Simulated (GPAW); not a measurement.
An input for GPAW 26.7.0 (GeS):

```python
import json
import numpy as np
from gpaw.mpi import world
from gpaw import GPAW

calc = GPAW('gs.gpw').fixed_density(kpts={'size': (10, 8, 1), 'gamma': True},
    nbands=54,
    convergence={'bands': 47},
    update_fermi_level=True,
    txt='nscf.txt')
calc.write('full.gpw', mode='all')
res = {}
kpts = calc.get_ibz_k_points()
res['kpts'] = kpts
res['eigenvalues'] = [calc.get_eigenvalues(kpt=k) for k in range(len(kpts))]
res['n_electrons'] = calc.get_number_of_electrons()

if world.rank == 0:
    with open('result.json', 'w') as f:
        json.dump(res, f, default=lambda x: x.tolist())
```

```sh
mpirun -n 8 gpaw python run.py
```

The stored states that it reads are on a 10×8×1 mesh. The cell holds 4 atoms: 2 Ge and 2 S. Cell: a = 3.646 Å, b = 4.299 Å, c = 13.700 Å, α = 90.0°, β = 90.0°, γ = 90.0°. It derives from GeS. Vacuum lies along c.

**Question.** Estimate wall time and host memory on 8 MPI ranks of AMD EPYC 7R43, shared host.

It took 39 s; on shared hardware allow 20 s to 79 s. Peak host memory was 1.9 GiB.

[Paths, hosts, dates, memory and timing lines, banners, echoed tables and standing remarks are left out of the program output.]

[Logs are printed without paths, hosts, clocks, repeated set-up lines and the standing remarks that a program may print on its own settings, such as how far it seeks lower states.]

[Runs of the session that timed out or met a known fault of the program may be left out.]

[Hosts, paths, dates, database ids (printed as entryN), source tags and the programs' standing remarks are cut or masked in the printed files.]
